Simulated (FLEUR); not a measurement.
# Magnetic state of CoTe from several starts, part 3 of 3

Aim: find out whether CoTe carries moments, and which collinear order costs least.

FLEUR MaX-R8.1; LDA (VWN) with U = 3.5 eV on Co d; all-electron FLAPW, Dirac cores, scalar-relativistic bands.

So far, largest spin moment in the muffin-tin sphere (μB): step 2 (run 1 (ferro ++)) 1.36; step 3 (run 2 (antiferro q=(0,1/2,0) +--+)) 1.39; step 4 (order 3, typed as antiferro q=(0,1/2,1/2) +-+-) 1.39.

The database entry behind the starting cell differs from later determinations by our own check (0.1 to 0.3 % short, probably kX units), so it need not match the best structure at ambient conditions.

### Step 6. Spin–orbit coupling, moments along [001]

Level of this step: LDA (VWN) with U = 3.5 eV on Co d; all-electron FLAPW, Dirac cores, scalar-relativistic bands with spin-orbit coupling (FLEUR).

Spin–orbit coupling ties the spins to the lattice and lets orbital moments form.

A new self-consistent run of the start antiferro q=(0,1/2,0) +--+, with the moments along z.

inp.xml reads:

```
<?xml version="1.0" encoding="UTF-8" standalone="no"?>
<fleurInput fleurInputVersion="0.39">
   <comment>
      CoTe
   </comment>
   <calculationSetup>
      <cutoffs Kmax="3.6" Gmax="10.8" GmaxXC="10.8" numbands="292"/>
      <scfLoop itmax="130" minDistance="0.0001" maxIterBroyd="15" imix="Anderson" alpha="0.05" precondParam="0.0" spinf="2.0" sdNocoIR="T"/>
      <coreElectrons ctail="T" frcor="F" kcrel="0" coretail_lmax="0"/>
      <xcFunctional name="vwn" relativisticCorrections="F"/>
      <magnetism jspins="2"/>
      <soc l_soc="T" theta="0.0" phi="0.0" spav="F"/>
      <expertModes spex="0" secvar="F"/>
      <geometryOptimization l_f="F" forcealpha="1.0" forcemix="BFGS" epsdisp="0.00001" epsforce="0.00001"/>
      <ldaU l_linMix="F" mixParam="0.05" spinf="1.0"/>
   </calculationSetup>
   <cell>
      <bzIntegration valenceElectrons="132.0" mode="hist" fermiSmearingEnergy="0.00293995">
         <kPointListSelection listName="default-1"/>
         <xi:include xmlns:xi="http://www.w3.org/2001/XInclude" href="kpts.xml"> </xi:include>
      </bzIntegration>
      <xi:include xmlns:xi="http://www.w3.org/2001/XInclude" href="sym.xml"> </xi:include>
      <bulkLattice scale="1.0">
         <bravaisMatrix>
            <row-1>    7.3434757201955998     0.0000000000000000     0.0000000000000000</row-1>
            <row-2>   -7.3434757201955998    12.7192730515033130     0.0000000000000000</row-2>
            <row-3>    0.0000000000000000     0.0000000000000000    10.1289320278560009</row-3>
         </bravaisMatrix>
      </bulkLattice>
   </cell>
   <atomSpecies>
      <species name="Cobalt (Co3.000" element="Co" atomicNumber="27">
         <mtSphere radius="2.41" gridPoints="797" logIncrement="0.015"/>
         <atomicCutoffs lmax="10" lnonsphr="8"/>
         <electronConfig flipSpins="F">
            <coreConfig>(1s1/2) (2s1/2) (2p1/2) (2p3/2)</coreConfig>
            <valenceConfig>(3s1/2) (3p1/2) (3p3/2) (4s1/2) (3d3/2) (3d5/2)</valenceConfig>
            <stateOccupation state="(3d3/2)" spinUp="2.0" spinDown="0.8"/>
            <stateOccupation state="(3d5/2)" spinUp="3.0" spinDown="1.2"/>
         </electronConfig>
         <energyParameters s="4" p="4" d="3" f="4"/>
         <ldaU l="2" U="3.5" J="0.0" l_amf="F"/>
         <lo type="SCLO" l="0" n="3" eDeriv="0"/>
         <lo type="SCLO" l="1" n="3" eDeriv="0"/>
      </species>
      <species name="Cobalt (Co-3.000" element="Co" atomicNumber="27">
         <mtSphere radius="2.41" gridPoints="797" logIncrement="0.015"/>
         <atomicCutoffs lmax="10" lnonsphr="8"/>
         <electronConfig flipSpins="F">
            <coreConfig>(1s1/2) (2s1/2) (2p1/2) (2p3/2)</coreConfig>
            <valenceConfig>(3s1/2) (3p1/2) (3p3/2) (4s1/2) (3d3/2) (3d5/2)</valenceConfig>
            <stateOccupation state="(3d3/2)" spinUp="0.8" spinDown="2.0"/>
            <stateOccupation state="(3d5/2)" spinUp="1.2" spinDown="3.0"/>
         </electronConfig>
         <energyParameters s="4" p="4" d="3" f="4"/>
         <ldaU l="2" U="3.5" J="0.0" l_amf="F"/>
         <lo type="SCLO" l="0" n="3" eDeriv="0"/>
         <lo type="SCLO" l="1" n="3" eDeriv="0"/>
      </species>
      <species name="Tellurium (Te)" element="Te" atomicNumber="52">
         <mtSphere radius="2.41" gridPoints="797" logIncrement="0.016"/>
         <atomicCutoffs lmax="10" lnonsphr="8"/>
         <electronConfig flipSpins="F">
            <coreConfig>(1s1/2) (2s1/2) (2p1/2) (2p3/2) (3s1/2) (3p1/2) (3p3/2) (4s1/2) (3d3/2) (3d5/2) (4p1/2) (4p3/2)</coreConfig>
            <valenceConfig>(5s1/2) (4d3/2) (4d5/2) (5p1/2) (5p3/2)</valenceConfig>
            <stateOccupation state="(5p1/2)" spinUp="0.666667" spinDown="0.666667"/>
            <stateOccupation state="(5p3/2)" spinUp="1.333333" spinDown="1.333333"/>
         </electronConfig>
         <energyParameters s="5" p="5" d="5" f="4"/>
         <lo type="SCLO" l="2" n="4" eDeriv="0"/>
      </species>
   </atomSpecies>
   <atomGroups>
      <atomGroup species="Cobalt (Co3.000">
         <relPos label="                   1">.0000000000 .0000000000 .0000000000</relPos>
         <relPos label="                   4">.0000000000 1.000/2.000 1.000/2.000</relPos>
         <force calculate="T" relaxXYZ="TTT"/>
      </atomGroup>
      <atomGroup species="Cobalt (Co-3.000">
         <relPos label="                   2">.0000000000 1.000/2.000 .0000000000</relPos>
         <relPos label="                   3">.0000000000 .0000000000 1.000/2.000</relPos>
         <force calculate="T" relaxXYZ="TTT"/>
      </atomGroup>
      <atomGroup species="Tellurium (Te)">
         <relPos label="                   5">1.000/3.000 1.000/3.000 1.000/4.000</relPos>
         <relPos label="                   6">1.000/3.000 -1.000/6.000 1.000/4.000</relPos>
         <relPos label="                   7">-1.000/3.000 1.000/6.000 -1.000/4.000</relPos>
         <relPos label="                   8">-1.000/3.000 -1.000/3.000 -1.000/4.000</relPos>
         <force calculate="T" relaxXYZ="TTT"/>
      </atomGroup>
   </atomGroups>
   <output dos="F" band="F" slice="F">
      <bandDOS minEnergy="-.5*Htr" maxEnergy="0.5*Htr" sigma="0.015" storeEVData="T"/>
      <plotting iplot="0" polar="F">
         <plot TwoD="T" vec1="  1.0  0.0  0.0" vec2="  0.0  1.0  0.0" vec3="  0.0  0.0  1.0" zero="  0.0  0.0  0.0" file="plot"/>
      </plotting>
      <moessbauerParams electricFieldGradient="F" isomerShift="F" coreHyperfine="F" valenceHyperfine="F"/>
   </output>
</fleurInput>
```

crystal.txt reads:

```
CoTe
&input film=F cartesian=F /
3.88600000000  0.00000000000  0.00000000000
-3.88600000000  6.73074943820  0.00000000000
0.00000000000  0.00000000000  5.36000000000
1.8897261246
1.0 1.0 1.0

8
27 0.00000000000  0.00000000000  0.00000000000 : 3.000
27 0.00000000000  0.50000000000  0.00000000000 : -3.000
27 0.00000000000  0.00000000000  0.50000000000 : -3.000
27 0.00000000000  0.50000000000  0.50000000000 : 3.000
52 0.33333333338  0.33333333338  0.25000000000
52 0.33333333338  0.83333333338  0.25000000000
52 0.66666666662  0.16666666662  0.75000000000
52 0.66666666662  0.66666666662  0.75000000000

&soc 0.0000000 0.0000000 /
&kpt div1=6 div2=3 div3=6 gamma=T /
```

On the command line:

```sh
$ OMP_NUM_THREADS=1 inpgen -f crystal.txt > inpgen.log  # inp.xml is then edited as shown
$ OMP_NUM_THREADS=1 mpirun -n 4 fleur_MPI > fleur.log
```

The log of the run:

```text
[banner, memory and clock lines left out]
Welcome to FLEUR        (www.flapw.de)
      MaX-Release 8.1          (www.max-centre.eu)

 ========== k-point set info ==========
 Selected k-point list: default-1
 k-point list type: mesh
 6 x 3 x 6
 Number of k points: 40

 [... set-up left out ...]
 no density matrix found ... skipping LDA+U
 Reset of history
 Iteration:     1   Distance:      42.44152938 me/bohr^3
 Iteration:     2   Distance:      38.28664460 me/bohr^3
 Iteration:     3   Distance:      32.96454779 me/bohr^3
 Iteration:     4   Distance:      26.59012453 me/bohr^3
 Iteration:     5   Distance:      16.78727178 me/bohr^3
 Iteration:     6   Distance:       6.13672091 me/bohr^3
 Iteration:     7   Distance:       3.39319454 me/bohr^3
 Iteration:     8   Distance:       1.62521688 me/bohr^3
 Iteration:     9   Distance:       1.09531718 me/bohr^3
 Iteration:    10   Distance:       1.13854778 me/bohr^3
 Iteration:    11   Distance:       1.18122125 me/bohr^3
 Iteration:    12   Distance:       0.36236985 me/bohr^3
 Iteration:    13   Distance:       0.26373596 me/bohr^3
 Iteration:    14   Distance:       0.11722696 me/bohr^3

--- out.xml (last complete iteration) ---
<iteration numberForCurrentRun="   14" overallNumber="   14">
         [... left out ...]
         <bandgap value="0.0770315479" units="eV"/>
         <sumValenceSingleParticleEnergies value="-93.7522728629" units="Htr"/>
         <FermiEnergy value="0.3638691020" units="Htr"/>
         [... left out ...]
         <magneticMomentsInMTSpheres units="muBohr">
            <globalMagMoment atomType="1" vec="0.00000   0.00000   1.39199"/>
            <globalMagMoment atomType="2" vec="0.00000   0.00000  -1.39199"/>
            <globalMagMoment atomType="3" vec="0.00000   0.00000   0.00000"/>
         </magneticMomentsInMTSpheres>
         <orbitalMomentsInMTSpheres units="muBohr">
            <globalMagMoment atomType="1" vec="0.00000   0.00000   0.15543"/>
            <globalMagMoment atomType="2" vec="0.00000   0.00000  -0.15543"/>
            <globalMagMoment atomType="3" vec="0.00000   0.00000   0.00000"/>
         </orbitalMomentsInMTSpheres>
         [... left out ...]
         <totalEnergy value="   -32729.5637288333" units="Htr">
            <sumOfEigenvalues value="   -19668.8755532759">
               <coreElectrons value="-19575.1232804130"/>
               <valenceElectrons value="-93.7522728629"/>
            </sumOfEigenvalues>
         [... left out ...]
            <freeEnergy value="-32729.5655846418"/>
            <extrapolationTo0K value="-32729.5646567375"/>
         </totalEnergy>
         [... left out ...]
         <ldaUDensityMatrixConvergence>
            <distance spin="1" distance="0.020468"/>
            <distance spin="2" distance="0.020468"/>
         </ldaUDensityMatrixConvergence>
         <densityConvergence units="me/bohr^3">
            <chargeDensity spin="1" distance="0.0817652207"/>
            <chargeDensity spin="2" distance="0.0817647670"/>
            <overallChargeDensity distance="0.1140170856"/>
            <spinDensity distance="0.1172269639"/>
         </densityConvergence>
      </iteration>
```

Elapsed: 11 min, on 4 MPI ranks of Intel Xeon 6975P-C (Granite Rapids), shared host; peak memory 1.6 GiB.

The run was cut off at its time limit.

After 14 cycles the density distance stands at 0.12 me/bohr³, above the threshold of 0.0001.

### Step 7. Summary of results

| Item | Value |
| --- | --- |
| lowest state found | antiferromagnetic (typed antiferro q=(0,1/2,0) +--+) |
| largest site spin moment | 1.39 μB |
| next finished state | ferromagnetic, with opposed induced moments, 11.8 meV a seeded atom higher |

**Reading.** The lowest state found is antiferromagnetic, reached from the start antiferro q=(0,1/2,0) +--+, with moments up to 1.39 μB. The next finished state costs 12 meV a seeded atom. The self-consistent run with spin–orbit coupling gave no result. This is the lowest of 3 finished starts, no proof of the ground state.

[Logs and program files are shortened in this print: banners, set-up blocks, solver, clock and traceback lines can be left out without a mark of their own.]

[Logs are printed without paths, hosts, clocks, repeated set-up lines and the standing remarks that a program may print on its own settings, such as how far it seeks lower states.]

[Hosts, paths, dates, database ids (printed as entryN), source tags and the programs' standing remarks are cut or masked in the printed files.]

[Where a cell is said to come from a database of computed structures, the database is the Materials Project.]
